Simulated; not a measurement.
# Optical spectrum of HfCl (model structure), level by level

Settings are changed, step by step, from a base run on HfCl (model structure). The structure is a model built here, which may or may not match a known phase.

Calculated with an electronic-structure code; DFT, PBE, plane-wave PAW, default files, scalar-relativistic, independent-particle optical response without local fields.

This is a report of a sequence of runs, with most program output left out.

**1. The starting structure**

The cell holds 4 atoms: 2 Hf and 2 Cl. Cell: a = 3.410 Å, b = 3.410 Å, c = 37.578 Å, α = 90.0°, β = 90.0°, γ = 60.0°. All Zr replaced by Hf in a single layer of ZrCl. Vacuum lies along c. The height across the vacuum is the one that the program set for its solve, not the one typed.

**2. Relaxation**

The structure was built or cut out here, so it is relaxed before any spectrum is computed.

This step: DFT, PBE, plane-wave PAW, default files, scalar-relativistic, relaxation.

Contents of input.yaml:

```yaml
crystal:
  lattice:
    - [3.41, 0.0, 0.0]
    - [1.705, 2.95314663, 0.0]
    - [0.0, 0.0, 22.888944]
  atoms:
    - { symbol: Hf, position: [0.33333333, 0.33333333, 0.54550307] }
    - { symbol: Hf, position: [0.66666667, 0.66666667, 0.45449693] }
    - { symbol: Cl, position: [0.0, 0.0, 0.34951372] }
    - { symbol: Cl, position: [0.0, 0.0, 0.65048628] }
  periodic: [true, true, false]
kpoints:
  mp_grid: { grid: [9, 9, 1] }
scf:
  occupations: { method: fermi_dirac, width: 0.05 }
hamiltonian:
  xc: pbe
  pseudopotentials: { kind: paw }
output:
  forces: true
  stress: true
relax:
  f_tol: 0.02
  max_steps: 50
  cell: {}
```

Started as:

```
> dft run input.yaml --threads 4 --pin off --max-ram 8192MiB --backend cpu --events-out ev --progress --plain --runs-dir out
```

Run time: 16 s. Hardware: 4 threads of Intel Xeon Platinum 8559C (Emerald Rapids), shared host; peak memory 0.85 GiB; 56 s of CPU time.

With the open boundary the program solves in a cell lengthened to 37.6 Å along the normal; volumes below are of that cell.

Step by step:

```csv
step,energy less that of the first step (eV),largest force component (eV/Å),volume (Å³)
1,0.0000,5.1527,378.42
2,-1.6335,1.9920,377.80
3,-2.2564,0.9561,374.37
4,-2.4591,0.8917,369.43
5,-2.5097,0.0823,371.14
6,-2.5119,0.0350,372.16
7,-2.5136,0.0002,374.17
8,-2.5138,0.0013,375.54
9*,-2.5137,0.0013,375.54
```

Relaxation steps marked * repeat the geometry before them on a plane-wave basis chosen anew for their cell, so energy and pressure can jump there.

Forces are held to the 12 operations that the run works with; a distortion that breaks them can't arise in this run.

```csv
cell as run,before,after,change
a (Å),3.410,3.397,-0.4 %
b (Å),3.410,3.397,-0.4 %
```

The atoms that moved most (Å, along periodic axes as changes of fractional coordinates times the final cell, across vacuum about the mean position):

```csv
atom,dx,dy,dz,length
Cl4,0.000,0.000,-0.544,0.544
Cl3,0.000,0.000,0.544,0.544
Hf2,0.000,0.000,-0.105,0.105
Hf1,0.000,0.000,0.105,0.105
```

Final coordinates:

```xyz
4
Lattice="3.3970 0.0000 0.0000 1.6985 2.9419 0.0000 0.0000 0.0000 37.5779" Properties=species:S:1:pos:R:3
Hf    1.6985    0.9806   12.5907
Hf    3.3970    1.9613   10.2982
Cl    0.0000    0.0000    8.5443
Cl    0.0000    0.0000   14.3447
```

The relaxation ends with a largest force component of 0.0013 eV/Å.

**3. Spectrum**

The spectrum is a sum over vertical transitions between filled and empty bands at the fixed density, so many empty bands are needed.

This step: DFT, PBE, plane-wave PAW, default files, scalar-relativistic, independent-particle optical response without local fields.

Contents of input.yaml:

```yaml
crystal:
  lattice:
    - [3.3970085446, 0.0, 0.0]
    - [1.6985042723, 2.9418956965, 0.0]
    - [0.0, 0.0, 20.8]
  atoms:
    - { symbol: Hf, position: [0.3333333333, 0.3333333333, 0.5551083204] }
    - { symbol: Hf, position: [0.6666666667, 0.6666666667, 0.4448916796] }
    - { symbol: Cl, position: [0.0, 0.0, 0.3605679194] }
    - { symbol: Cl, position: [0.0, 0.0, 0.6394320806] }
kpoints:
  mp_grid: { grid: [12, 12, 1] }
scf:
  occupations: { method: fermi_dirac, width: 0.05 }
hamiltonian:
  xc: pbe
  pseudopotentials: { kind: paw }
output:
  optics:
    e_range: [0, 12]
    de: 0.05
    sigma: 0.05
    drude_damping: 0.03
    nscf_kmesh: { grid: [21, 21, 1] }
    bands: { spectra_wanted_up_to: 12 }
```

The job ended after 45 s (4 threads; peak memory 1.6 GiB; 2.9 min of CPU time).

This step gave:

* strongest absorbance peak: 6.743 eV
* peak absorbance: 23.53 %
* bands summed: 80
* spectra valid up to: 17.54 eV
* program's estimate of the k-sum error in Im epsilon: 0.14 %
* electrons in the f-sum: 32.94

The absorbance of the free sheet, E ∥ x or y has structure finer than the step of the table below, so its rows give means over 0.25 eV, whole bins alone (the curve runs from 0.3 to 12 eV). Peaks (eV: height): 3.200: 21.4, 5.700: 17.4, 6.450: 20.2, 6.750: 23.5, 7.250: 23.2, 9.500: 17.3, 11.100: 18.7.

The absorbance of the free sheet, E ∥ x or y by photon energy; means over each step:

photon energy (eV), absorbance of the free sheet, E ∥ x or y (%) and a bar from the least value:
```
     0.50        3.1 
     0.75        3.4 #
     1.00        3.5 #
     1.25        3.6 #
     1.50        3.8 #
     1.75        4.6 ###
     2.00        5.2 ####
     2.25        6.9 #######
     2.50       11.6 ###############
     2.75       12.8 #################
     3.00       12.8 #################
     3.25       17.9 ##########################
     3.50       13.0 ##################
     3.75        8.9 ##########
     4.00        5.6 ####
     4.25        4.7 ###
     4.50        4.4 ##
     4.75        5.1 ###
     5.00        5.8 #####
     5.25        6.3 ######
     5.50       12.5 #################
     5.75       16.4 ########################
     6.00       13.3 ##################
     6.25       14.0 ###################
     6.50       16.4 ########################
     6.75       19.8 ##############################
     7.00       17.5 ##########################
     7.25       20.0 ##############################
     7.50       10.2 #############
     7.75       10.3 #############
     8.00       10.8 ##############
     8.25        9.7 ############
     8.50       11.4 ###############
     8.75       11.8 ################
     9.00        9.8 ############
     9.25       10.2 #############
     9.50       15.9 #######################
     9.75       15.4 ######################
    10.00       12.7 #################
    10.25       12.5 #################
    10.50       14.1 ####################
    10.75       13.7 ###################
    11.00       15.7 ######################
    11.25       15.5 ######################
    11.50       15.6 ######################
    11.75       14.3 ####################
```

**4. Spin-orbit coupling**

Does spin-orbit coupling matter here? It needs spinor wave functions, so it costs several times more.

This step: DFT, PBE, plane-wave PAW, default files, with spin-orbit coupling, independent-particle optical response without local fields.

Edit input.yaml of step 3 so:

```diff
@@ -16,3 +16,6 @@
   xc: pbe
-  pseudopotentials: { kind: paw }
+  pseudopotentials: { kind: paw_fr }
+magnetization:
+  noncollinear: true
+  spin_orbit: true
 output:
```

Run time: 10 min. Hardware: 4 threads; peak memory 4.5 GiB.

Read-outs, printed or worked out from the files:

| Quantity | Value |
| --- | --- |
| strongest absorbance peak | 7.287 eV |
| peak absorbance | 21.49 % |
| bands summed | 159 |
| spectra valid up to | 17.55 eV |
| program's estimate of the k-sum error in Im epsilon | 0.11 % |
| electrons in the f-sum | 32.91 |

The absorbance of the free sheet has structure finer than the step of the table below, so its rows give means over 0.25 eV, whole bins alone (the curve runs from 0.3 to 12 eV). Peaks (eV: height): base run 3.200: 21.4, 5.700: 17.4, 6.450: 20.2, 6.750: 23.5, 7.250: 23.2, 9.500: 17.3, 11.100: 18.7; spin-orbit coupling 2.850: 18.7, 3.150: 17.6, 5.600: 17.6, 6.450: 19.6, 6.750: 21.3, 7.300: 21.4, 11.150: 17.1.

The runs together. Absorbance of the free sheet against photon energy; means over each step:

```csv
photon energy (eV),base run (%),spin-orbit coupling (%)
0.50,3.09,3.44
0.75,3.38,3.61
1.00,3.48,3.65
1.25,3.56,3.71
1.50,3.81,3.95
1.75,4.56,4.39
2.00,5.19,4.95
2.25,6.94,7.81
2.50,11.6,12.5
2.75,12.8,10.7
3.00,12.8,14.3
3.25,17.9,14.4
3.50,13.0,13.8
3.75,8.95,9.32
4.00,5.57,6.12
4.25,4.65,4.96
4.50,4.42,4.57
4.75,5.05,5.02
5.00,5.81,5.62
5.25,6.33,6.85
5.50,12.5,13.8
5.75,16.4,14.6
6.00,13.3,13.7
6.25,14.0,13.4
6.50,16.4,15.9
6.75,19.8,19.3
7.00,17.5,17.4
7.25,20.0,19.2
7.50,10.2,12.2
7.75,10.3,10.6
8.00,10.8,10.2
8.25,9.72,10.4
8.50,11.4,11.1
8.75,11.8,11.8
9.00,9.76,10.0
9.25,10.2,10.7
9.50,15.9,15.5
9.75,15.4,14.9
10.00,12.7,13.7
10.25,12.5,12.6
10.50,14.1,13.6
10.75,13.7,14.3
11.00,15.7,15.2
11.25,15.5,16.0
11.50,15.6,16.5
11.75,14.3,13.8
```

The strongest peak goes from 6.74 to 7.29 eV, at 13 times the base run's time.

**5. One more variant**

In this try the input is made faulty on purpose, to show what that does.

This step: DFT, PBE, plane-wave PAW, default files, scalar-relativistic, independent-particle optical response without local fields.

input.yaml, the sections that differ from step 4:

```yaml
scf:
  occupations: { method: fermi_dirac, width: 0.05 }
  max_iter: 60
hamiltonian:
  xc: pbe
  pseudopotentials: { kind: paw }
output:
  optics:
    e_range: [0, 12]
    de: 0.05
    sigma: 0.05
    drude_damping: 0.03
    nscf_kmesh: { grid: [1, 1, 1] }
    bands: { spectra_wanted_up_to: 12 }
    kdotp_interpolation: "off"
# crystal, kpoints: as in step 4
# magnetization: removed
```

It took 2.9 s on 4 threads; peak memory 0.64 GiB; 9.2 s of CPU time.

The run finished. A setting was moved off its sound value on purpose, so it serves as a test and not as the result.

The fault put into the input: one k-point with the interpolation off (output.optics.kdotp_interpolation = "off" and output.optics.nscf_kmesh.grid = [1, 1, 1]).

The cure is to go back to the base run's input.

**6. Uniaxial strain, x -4.0 %**

How does the response follow a deformation of the cell?

Edit input.yaml of step 5 so:

```diff
@@ -2,4 +2,4 @@
   lattice:
-    - [3.3970085446, 0.0, 0.0]
-    - [1.6985042723, 2.9418956965, 0.0]
+    - [3.2611282028, 0.0, 0.0]
+    - [1.6305641014, 2.9418956965, 0.0]
     - [0.0, 0.0, 20.8]
@@ -14,3 +14,2 @@
   occupations: { method: fermi_dirac, width: 0.05 }
-  max_iter: 60
 hamiltonian:
@@ -24,4 +23,3 @@
     drude_damping: 0.03
-    nscf_kmesh: { grid: [1, 1, 1] }
+    nscf_kmesh: { grid: [22, 22, 1] }
     bands: { spectra_wanted_up_to: 12 }
-    kdotp_interpolation: "off"
```

Run time: 84 s. Hardware: 4 threads; peak memory 2.9 GiB; 5.2 min of CPU time.

Read-outs, printed or worked out from the files:

| Property | Result |
| --- | --- |
| strongest absorbance peak | 3.529 eV |
| peak absorbance | 22.15 % |
| bands summed | 78 |
| spectra valid up to | 17.39 eV |
| program's estimate of the k-sum error in Im epsilon | 0.12 % |
| electrons in the f-sum | 32.98 |

The atoms keep their fractional positions in the strained cell; they aren't relaxed.

The strongest peak, at 6.74 eV before, now lies at 3.53 eV, at 1.8 times the base run's time.

**7. Functional LDA**

Another local or semilocal functional on the same cell shows how much of the result is the choice of functional.

This step: DFT, LDA, plane-wave PAW, default files, scalar-relativistic, independent-particle optical response without local fields.

Edit input.yaml of step 6 so:

```diff
@@ -2,4 +2,4 @@
   lattice:
-    - [3.2611282028, 0.0, 0.0]
-    - [1.6305641014, 2.9418956965, 0.0]
+    - [3.3970085446, 0.0, 0.0]
+    - [1.6985042723, 2.9418956965, 0.0]
     - [0.0, 0.0, 20.8]
@@ -15,3 +15,3 @@
 hamiltonian:
-  xc: pbe
+  xc: lda
   pseudopotentials: { kind: paw }
@@ -23,3 +23,3 @@
     drude_damping: 0.03
-    nscf_kmesh: { grid: [22, 22, 1] }
+    nscf_kmesh: { grid: [21, 21, 1] }
     bands: { spectra_wanted_up_to: 12 }
```

Wall time 44 s (4 threads); peak memory 1.6 GiB.

Numbers from this step:

- strongest absorbance peak: 6.596 eV
- peak absorbance: 24.34 %
- bands summed: 80
- spectra valid up to: 17.88 eV
- program's estimate of the k-sum error in Im epsilon: 0.14 %
- electrons in the f-sum: 32.91

The absorbance of the free sheet has structure finer than the step of the table below, so its rows give means over 0.25 eV, whole bins alone (the curve runs from 0.3 to 12 eV). Peaks (eV: height): base run 3.200: 21.4, 5.700: 17.4, 6.450: 20.2, 6.750: 23.5, 7.250: 23.2, 9.500: 17.3, 11.100: 18.7; functional LDA 3.100: 21.8, 5.500: 18.1, 6.350: 20.8, 6.600: 24.3, 7.100: 23.5, 9.300: 16.1, 10.950: 20.9.

The runs together. Table of absorbance of the free sheet by photon energy; means over each step:

```csv
photon energy (eV),base run (%),functional LDA (%)
0.50,3.09,3.09
0.75,3.38,3.39
1.00,3.48,3.51
1.25,3.56,3.60
1.50,3.81,4.05
1.75,4.56,4.73
2.00,5.19,5.37
2.25,6.94,8.66
2.50,11.6,11.1
2.75,12.8,13.1
3.00,12.8,14.9
3.25,17.9,16.9
3.50,13.0,12.4
3.75,8.95,7.69
4.00,5.57,5.14
4.25,4.65,4.72
4.50,4.42,4.72
4.75,5.05,5.36
5.00,5.81,6.32
5.25,6.33,9.05
5.50,12.5,17.1
5.75,16.4,14.9
6.00,13.3,14.0
6.25,14.0,16.5
6.50,16.4,19.3
6.75,19.8,18.7
7.00,17.5,18.9
7.25,20.0,15.3
7.50,10.2,8.42
7.75,10.3,11.0
8.00,10.8,10.9
8.25,9.72,10.4
8.50,11.4,11.7
8.75,11.8,11.0
9.00,9.76,10.6
9.25,10.2,14.4
9.50,15.9,14.9
9.75,15.4,13.4
10.00,12.7,11.4
10.25,12.5,13.9
10.50,14.1,14.0
10.75,13.7,14.1
11.00,15.7,17.6
11.25,15.5,14.0
11.50,15.6,14.0
11.75,14.3,12.4
```

The strongest peak goes from 6.74 to 6.60 eV, at about the same cost.

**8. Settings drawn wide**

A setting or two is moved away from the usual value to see whether the spectrum cares.

This step: DFT, revPBE, plane-wave PAW, default files, scalar-relativistic, independent-particle optical response without local fields.

Edit input.yaml of step 7 so:

```diff
@@ -13,5 +13,6 @@
 scf:
-  occupations: { method: fermi_dirac, width: 0.05 }
+  occupations: { method: fermi_dirac, width: 0.01 }
+  eigensolver: { kind: davidson }
 hamiltonian:
-  xc: lda
+  xc: revpbe
   pseudopotentials: { kind: paw }
```

It took 55 s on 4 threads; peak memory 1.6 GiB.

This step gave:

```
strongest absorbance peak                           : 7.297 eV
peak absorbance                                     : 23.58 %
bands summed                                        : 75
spectra valid up to                                 : 16.12 eV
program's estimate of the k-sum error in Im epsilon : 0.07 %
electrons in the f-sum                              : 32.57
```

The Fermi-Dirac width of 0.01 eV acts as an electron temperature of 120 K in the carriers' term.

The absorbance of the free sheet has structure finer than the step of the table below, so its rows give means over 0.25 eV, whole bins alone (the curve runs from 0.3 to 12 eV). Peaks (eV: height): base run 3.200: 21.4, 5.700: 17.4, 6.450: 20.2, 6.750: 23.5, 7.250: 23.2, 9.500: 17.3, 11.100: 18.7; settings drawn wide 3.200: 20.9, 5.750: 17.4, 6.500: 19.1, 6.800: 22.4, 7.300: 23.6, 9.600: 17.4, 11.200: 18.4.

The runs together. Absorbance of the free sheet against photon energy; means over each step:

```csv
photon energy (eV),base run (%),settings drawn wide (%)
0.50,3.09,3.15
0.75,3.38,3.36
1.00,3.48,3.49
1.25,3.56,3.55
1.50,3.81,3.78
1.75,4.56,4.50
2.00,5.19,5.17
2.25,6.94,6.57
2.50,11.6,11.6
2.75,12.8,12.8
3.00,12.8,12.7
3.25,17.9,17.7
3.50,13.0,13.2
3.75,8.95,9.04
4.00,5.57,5.76
4.25,4.65,4.64
4.50,4.42,4.38
4.75,5.05,4.90
5.00,5.81,5.59
5.25,6.33,6.26
5.50,12.5,10.4
5.75,16.4,16.6
6.00,13.3,13.4
6.25,14.0,13.8
6.50,16.4,15.7
6.75,19.8,18.7
7.00,17.5,17.9
7.25,20.0,20.3
7.50,10.2,11.4
7.75,10.3,10.2
8.00,10.8,10.1
8.25,9.72,9.55
8.50,11.4,11.4
8.75,11.8,11.9
9.00,9.76,9.64
9.25,10.2,9.56
9.50,15.9,14.7
9.75,15.4,16.0
10.00,12.7,13.7
10.25,12.5,12.2
10.50,14.1,13.7
10.75,13.7,14.0
11.00,15.7,13.8
11.25,15.5,16.2
11.50,15.6,16.0
11.75,14.3,15.1
```

The strongest peak goes from 6.74 to 7.30 eV, at about the same cost.

**9. The ladder**

Missteps, static runs and runs along another axis are left out of this table.

Times are for 4 threads of Intel Xeon Platinum 8559C (Emerald Rapids), shared host. Results by setting:

```csv
no.,run,strongest absorbance peak (eV),time,memory (GiB)
1,spectrum,6.743,45 s,1.6
2,spin-orbit coupling,7.287,10 min,4.5
3,"uniaxial strain, x -4.0 %",3.529,84 s,2.9
4,functional LDA,6.596,44 s,1.6
5,settings drawn wide,7.297,55 s,1.6
```

**10. Outcome**

* strongest absorbance peak: 6.74 eV
* peak absorbance: 23.5 %

In the base run the highest peak of the absorbance, the carriers’ rise at the lowest energies apart, is 23.5 % of normally incident light, at 6.74 eV (E ∥ x, up to 12 eV). The carriers' damping of 0.03 eV is typed, not computed; it shapes the response at the lowest energies. The run has no spin polarisation; magnetic order or correlation, untested here, could change the spectrum. Spin-orbit coupling is left out of the base run although heavy atoms are present. In the base run the cell is 20.8 Å high, and the in-plane polarisability is (ε − 1) times that height over 4π; a run in another cell uses its own height. Bands touch or overlap by little at this level, so the carriers are few and their weight hangs on smearing, mesh and functional. The Fermi-Dirac width of 0.05 eV acts as an electron temperature of 580 K in the carriers' term.

[Logs are printed without paths, hosts, clocks, repeated set-up lines and the standing remarks that a program may print on its own settings, such as how far it seeks lower states.]

[Hosts, paths, dates, database ids (printed as entryN), source tags and the programs' standing remarks are cut or masked in the printed files.]
